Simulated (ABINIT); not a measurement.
# Cs (Im-3m): phonons and their coupling to the electrons, part 4 of 5

Aim: phonons of metallic Cs (Im-3m) and how strongly they couple to the electrons.

ABINIT 10.8.3; DFT PBE, scalar-relativistic, plane waves, PseudoDojo norm-conserving pseudopotentials.

So far. Step 7 (Dispersion): All branches are real along the path. Step 8 (Sums over the zone): At 300 K the heat capacity has reached 100 % of the Dulong-Petit value. The relaxed cell has a = 6.163 Å (conventional setting).

### 10. Coupling on the Fermi surface

The double-delta sum over the Fermi surface is done by tetrahedra, which need no width.

eph.abi reads:

```
# electron-phonon driver
optdriver 7
eph_task 1
getwfk_filepath "nscfo_WFK"
getddb_filepath "all_DDB"
getdvdb_filepath "all_DVDB"
ddb_ngqpt 4 4 4
eph_intmeth 2
eph_fsewin 0.15
symdynmat 0
dipdip 0
dipquad 0
quadquad 0
ph_ngqpt 12 12 12
ph_nqshift 1
ph_qshift 0.0 0.0 0.0
ph_intmeth 1
ph_smear 3.0 meV
ph_ndivsm 8
ph_nqpath 6
ph_qpath 
    0.0 0.0 0.0
    0.5 -0.5 0.5
    0.0 0.0 0.5
    0.0 0.0 0.0
    0.25 0.25 0.25
    0.5 -0.5 0.5
prtphdos 0

# basis, mesh and filling
ecut 19.0
ngkpt 24 24 24
nshiftk 1
shiftk 0.0 0.0 0.0
istwfk *1
occopt 7
tsmear 0.01
nband 10
nstep 100
diemac 1000000.0
prtebands 0
prtgsr 0

# cell and atoms
acell 3*1.0 Angstrom
rprim 
    -3.081617079 3.081617079 3.081617079
    3.081617079 -3.081617079 3.081617079
    3.081617079 3.081617079 -3.081617079
ntypat 1
znucl 55
natom 1
typat 1
xred 
    0.0 0.0 0.0
pp_dirpath "./pseudo"
pseudos "Cs.upf"
```

The run is started by

```sh
mrgdv merge all_DVDB dfpt_gammao_POT1 dfpt_qo_DS1_POT1 dfpt_qo_DS1_POT2 dfpt_qo_DS2_POT1 dfpt_qo_DS2_POT2 dfpt_qo_DS3_POT1 dfpt_qo_DS3_POT3 dfpt_qo_DS4_POT1 dfpt_qo_DS5_POT1 dfpt_qo_DS6_POT1 dfpt_qo_DS6_POT3 dfpt_qo_DS7_POT1
OMP_NUM_THREADS=1 mpirun -n 4 abinit eph.abi > eph.log
```

eph.abo, the main output file:

```text
[banners, grids, parts of the stress and lines that vanish by symmetry left out]
- input  file    -> eph.abi
- output file    -> eph.abo
- root for input  files -> ephi
- root for output files -> epho

 Symmetries : space group Im -3 m (#229); Bravais cI (body-center cubic)
================================================================================
 Values of the parameters that define the memory need of the present run
     intxc =       0    ionmov =       0      iscf =       7    lmnmax =       8
     lnmax =       8     mgfft =      40  mpssoang =       4    mqgrid =    3001
     natom =       1  nloc_mem =       1    nspden =       1   nspinor =       1
    nsppol =       1      nsym =      48    n1xccc =    2501    ntypat =       1
    occopt =       7   xclevel =       2
-    mband =          10        mffmem =           1         mkmem =         104
       mpw =        3174          nfft =       64000          nkpt =         413
================================================================================
================================================================================

--------------------------------------------------------------------------------
------------- Echo of variables that govern the present computation ------------
--------------------------------------------------------------------------------
-
- outvars: echo of selected default values
-   iomode0 =  0 , fftalg0 =312 , wfoptalg0 =  0
-
- outvars: echo of global parameters not present in the input file
-  max_nthreads =    1
-
 -outvars: echo values of preprocessed input variables --------
            acell      1.8897261259E+00  1.8897261259E+00  1.8897261259E+00 Bohr
              amu      1.32905430E+02
        ddb_ngqpt        4    4    4
           dipdip           0
          dipquad           0
             ecut      1.90000000E+01 Hartree
       eph_fsewin      1.50000000E-01 Hartree
-          fftalg         312
           istwfk        1    0    0    0    0    0    0    0    0    0
                         0    0    1    0    0    0    0    0    0    0
                         0    0    0    0    0    0    0    0    0    0
                         0    0    0    0    0    0    0    0    0    0
                         0    0    0    0    0    0    0    0    0    0
                       outvar_i_n : Printing only first  50 k-points.
              ixc     -101130
              kpt      0.00000000E+00  0.00000000E+00  0.00000000E+00
                       4.16666667E-02  0.00000000E+00  0.00000000E+00
                       8.33333333E-02  0.00000000E+00  0.00000000E+00
                       1.25000000E-01  0.00000000E+00  0.00000000E+00
                       [...]
                       outvar_i_n : Printing only first  50 k-points.
         kptrlatt       24    0    0      0   24    0      0    0   24
          kptrlen      2.42074704E+02
P           mkmem         104
            natom           1
            nband          10
            ngfft          40      40      40
             nkpt         413
            nstep         100
             nsym          48
           ntypat           1
              occ      2.000000  2.000000  2.000000  2.000000  1.000000  0.000000
                       0.000000  0.000000  0.000000  0.000000
                       2.000000  2.000000  2.000000  2.000000  1.000000  0.000000
                       0.000000  0.000000  0.000000  0.000000
                       [...]
                       prtocc : prtvol=0, do not print more k-points.
           occopt           7
        optdriver           7
       ph_intmeth        1
        ph_ndivsm           8
         ph_ngqpt       12   12   12
        ph_nqpath           6
         ph_smear      1.10247967E-04 Hartree
        prtebands           0
           prtgsr           0
         prtphdos           0
         quadquad           0
            rprim     -3.0816170790E+00  3.0816170790E+00  3.0816170790E+00
                       3.0816170790E+00 -3.0816170790E+00  3.0816170790E+00
                       3.0816170790E+00  3.0816170790E+00 -3.0816170790E+00
          spgroup         229
        symdynmat        0
           symrel      1  0  0   0  1  0   0  0  1      -1  0  0   0 -1  0   0  0 -1
                      -1 -1 -1   0  0  1   0  1  0       1  1  1   0  0 -1   0 -1  0
                       0  1  0   1  0  0  -1 -1 -1       0 -1  0  -1  0  0   1  1  1
                       0  0  1  -1 -1 -1   1  0  0       0  0 -1   1  1  1  -1  0  0
                       [...]
            typat      1
              wtk        0.00007    0.00087    0.00087    0.00087    0.00087    0.00087
                         0.00087    0.00087    0.00087    0.00087    0.00087    0.00087
                         0.00043    0.00174    0.00347    0.00347    0.00347    0.00347
                         0.00347    0.00347    0.00347    0.00347    0.00347    0.00347
                       [...]
                       outvars : Printing only first  50 k-points.
            znucl       55.00000

================================================================================

 chkinp: Checking input parameters for consistency.

================================================================================
== DATASET  1 ==================================================================
-   mpi_nproc: 4, omp_nthreads: 1 (-1 if OMP is not activated)

--- !DatasetInfo
iteration_state: {dtset: 1, }
dimensions: {natom: 1, nkpt: 413, mband: 10, nsppol: 1, nspinor: 1, nspden: 1, mpw: 3174, }
cutoff_energies: {ecut:  19.0, pawecutdg:  -1.0, }
electrons: {nelect:   9.00000000E+00, charge:   0.00000000E+00, occopt:   7.00000000E+00, tsmear:   1.00000000E-02, }
meta: {optdriver: 7, eph_task: 1, }
...

 mkfilename: getwfk from: nscfo_WFK

 mkfilename: getddb from: all_DDB

 mkfilename: getdvdb from: all_DVDB

- Reading GS states from WFK file: nscfo_WFK
- Reading DDB from file: all_DDB
- Reading DVDB from file: all_DVDB

  ==== Info on the Cryst% object ====
 Real(R)+Recip(G) space primitive vectors, cartesian coordinates (Bohr,Bohr^-1):
 R(1)= -5.8234123  5.8234123  5.8234123  G(1)=  0.0000000  0.0858603  0.0858603
 R(2)=  5.8234123 -5.8234123  5.8234123  G(2)=  0.0858603  0.0000000  0.0858603
 R(3)=  5.8234123  5.8234123 -5.8234123  G(3)=  0.0858603  0.0858603  0.0000000
 Unit cell volume ucvol=  7.8993728E+02 bohr^3
 Angles (23,13,12)=  1.09471221E+02  1.09471221E+02  1.09471221E+02 degrees
 Time-reversal symmetry is present
 Reduced atomic positions [iatom, xred, symbol]:
    1)    0.0000000  0.0000000  0.0000000  Cs

 DDB file with 8 blocks has been read.
- Cannot find dielectric tensor and Born effective charges in DDB file: all_DDB
 Values initialized with zeros.
- Cannot find quadrupole tensor in DDB file: all_DDB
 Values initialized with zeros.
       Homogeneous q point set in the B.Z.
 Grid q points  :       64
  1)   0.00000000E+00  0.00000000E+00  0.00000000E+00
  2)   2.50000000E-01  0.00000000E+00  0.00000000E+00
  3)   5.00000000E-01  0.00000000E+00  0.00000000E+00
  4)  -2.50000000E-01  0.00000000E+00  0.00000000E+00
  5)   0.00000000E+00  2.50000000E-01  0.00000000E+00
  6)   2.50000000E-01  2.50000000E-01  0.00000000E+00
  7)   5.00000000E-01  2.50000000E-01  0.00000000E+00
  8)  -2.50000000E-01  2.50000000E-01  0.00000000E+00
  9)   0.00000000E+00  5.00000000E-01  0.00000000E+00
 10)   2.50000000E-01  5.00000000E-01  0.00000000E+00
 11)   5.00000000E-01  5.00000000E-01  0.00000000E+00
 12)  -2.50000000E-01  5.00000000E-01  0.00000000E+00
 13)   0.00000000E+00 -2.50000000E-01  0.00000000E+00
 14)   2.50000000E-01 -2.50000000E-01  0.00000000E+00
[...]
58)   2.50000000E-01  5.00000000E-01 -2.50000000E-01
 59)   5.00000000E-01  5.00000000E-01 -2.50000000E-01
 60)  -2.50000000E-01  5.00000000E-01 -2.50000000E-01
 61)   0.00000000E+00 -2.50000000E-01 -2.50000000E-01
 62)   2.50000000E-01 -2.50000000E-01 -2.50000000E-01
 63)   5.00000000E-01 -2.50000000E-01 -2.50000000E-01
 64)  -2.50000000E-01 -2.50000000E-01 -2.50000000E-01

 The interatomic forces have been obtained

--- Pseudopotential description ------------------------------------------------
- pspini: atom type   1  psp file is ./pseudo/Cs.upf

   2.05349721E+02                                ecore*ucvol(ha*bohr**3)
--------------------------------------------------------------------------------

 Linear tetrahedron method.
 Mesh step:  10.0 (meV) with npts: 3143
 From emin: -24.7 to emax:   6.7 (eV)
 Number of k-points in the IBZ: 413
 Fermi level:   1.38510768E+00 (eV)
 Total electron DOS at Fermi level in states/eV:   1.32819309E+00
 Total number of electrons at eF:    9.0

- Writing electron DOS to file: epho_EDOS

 ==== Fermi surface info ====
 FS integration done with tetrahedron method
 Total number of k-points in the full mesh: 13824
 For spin: 1
    Number of BZ k-points close to the Fermi surface: 13824 [100.0 %]
    Maximum number of bands crossing the Fermi level: 6
    min band: 5
    Max band: 10

 q-point =    0.000000E+00    0.000000E+00    0.000000E+00
 Mode number    Frequency (Ha)  Linewidth (Ha)  Lambda(q,n)
    1        0.000000E+00    0.000000E+00    0.000000E+00
    2        0.000000E+00    0.000000E+00    0.000000E+00
    3        0.000000E+00    0.000000E+00    0.000000E+00

 q-point =    2.500000E-01    0.000000E+00    0.000000E+00
 Mode number    Frequency (Ha)  Linewidth (Ha)  Lambda(q,n)
    1        2.433749E-05    1.258849E-10    1.871804E-03
    2        6.979080E-05    8.751756E-11    1.582476E-04
    3        1.097998E-04    2.645756E-07    1.932790E-01

 q-point =    5.000000E-01    0.000000E+00    0.000000E+00
 Mode number    Frequency (Ha)  Linewidth (Ha)  Lambda(q,n)
    1        3.278845E-05    2.488702E-11    2.038775E-04
    2        9.898761E-05    7.398176E-12    6.649687E-06
    3        1.593985E-04    1.453687E-07    5.038958E-02

 q-point =    2.500000E-01    2.500000E-01    0.000000E+00
 Mode number    Frequency (Ha)  Linewidth (Ha)  Lambda(q,n)
    1        6.103097E-05    6.285216E-08    1.486134E-01
    2        1.104552E-04    2.941341E-08    2.123302E-02
    3        1.452901E-04    1.061319E-07    4.428048E-02

 q-point =    2.500000E-01    2.500000E-01    2.500000E-01
 Mode number    Frequency (Ha)  Linewidth (Ha)  Lambda(q,n)
[...]
q-point =   -2.500000E-01    2.500000E-01    2.500000E-01
 Mode number    Frequency (Ha)  Linewidth (Ha)  Lambda(q,n)
[...]
3        1.102866E-04    1.082226E-07    7.836301E-02

 q-point =    5.000000E-01    5.000000E-01    2.500000E-01
 Mode number    Frequency (Ha)  Linewidth (Ha)  Lambda(q,n)
    1        1.030410E-04    2.036530E-08    1.689310E-02
    2        1.258694E-04    2.815024E-08    1.564876E-02
    3        1.532279E-04    7.981253E-08    2.993875E-02

 q-point =    5.000000E-01    5.000000E-01    5.000000E-01
 Mode number    Frequency (Ha)  Linewidth (Ha)  Lambda(q,n)
    1        1.487159E-04    2.361968E-08    9.405841E-03
    2        1.487159E-04    2.361968E-08    9.405841E-03
    3        1.487159E-04    1.984088E-08    7.901044E-03

 lambda=   0.1510

== END DATASET(S) ==============================================================
================================================================================

 -outvars: echo values of variables after computation
            acell      1.8897261259E+00  1.8897261259E+00  1.8897261259E+00 Bohr
           etotal      0.0000000000E+00
            fcart      0.0000000000E+00  0.0000000000E+00  0.0000000000E+00
           strten      0.0000000000E+00  0.0000000000E+00  0.0000000000E+00
================================================================================
```

Wall time 4.5 min (4 MPI ranks of Arm Neoverse V1, shared host).

Read from the output:

```yaml
electron_phonon_coupling_constant: 0.151
density_of_states_at_the_fermi_level: 1.328 states/eV/cell
logarithmic_mean_frequency_weighted_by_the_coupling: 29.4 K
```

Couplings of single modes at the solved wavevectors; frequencies and widths converted from Hartree. Mode couplings:

```csv
q (fractions),mode,frequency (cm⁻¹),lambda,linewidth (GHz)
0.25 0 0,1,5.3,0.0019,0
0.25 0 0,2,15.3,2.00e-4,0
0.25 0 0,3,24.1,0.1933,1.74
0.5 0 0,1,7.2,2.00e-4,0
0.5 0 0,2,21.7,0,0
0.5 0 0,3,35,0.0504,0.96
0.25 0.25 0,1,13.4,0.1486,0.41
0.25 0.25 0,2,24.2,0.0212,0.19
0.25 0.25 0,3,31.9,0.0443,0.7
0.25 0.25 0.25,1,26,0.0409,0.43
0.25 0.25 0.25,2,26,0.0409,0.43
0.25 0.25 0.25,3,26,0.0412,0.43
-0.25 0.25 0.25,1,22.3,0.032,0.25
-0.25 0.25 0.25,2,22.3,0.032,0.25
-0.25 0.25 0.25,3,24.2,0.0784,0.71
0.5 0.5 0.25,1,22.6,0.0169,0.13
0.5 0.5 0.25,2,27.6,0.0156,0.19
0.5 0.5 0.25,3,33.6,0.0299,0.53
0.5 0.5 0.5,1,32.6,0.0094,0.16
0.5 0.5 0.5,2,32.6,0.0094,0.16
0.5 0.5 0.5,3,32.6,0.0079,0.13
```

ω_log is not in the output file: it is worked out here from the mode couplings with the weights of the stars. The run also writes an interpolated α²F; it is smeared by 3 meV, which distorts soft spectra, and is not used here.

λ sums to 0.15 on the q mesh, where the acoustic modes at Γ count as zero; the strongest single coupling, 0.19, is that of mode 3 at q = (0.25 0 0) (the Gaussian sums give totals of 0.24 and 0.20).

[end of part 4 of 5]

[Host names and launcher messages were left out of these logs when they were recorded.]

[Logs are printed without paths, hosts, clocks, repeated set-up lines and the standing remarks that a program may print on its own settings, such as how far it seeks lower states.]

[Hosts, paths, dates, database ids (printed as entryN), source tags and the programs' standing remarks are cut or masked in the printed files.]
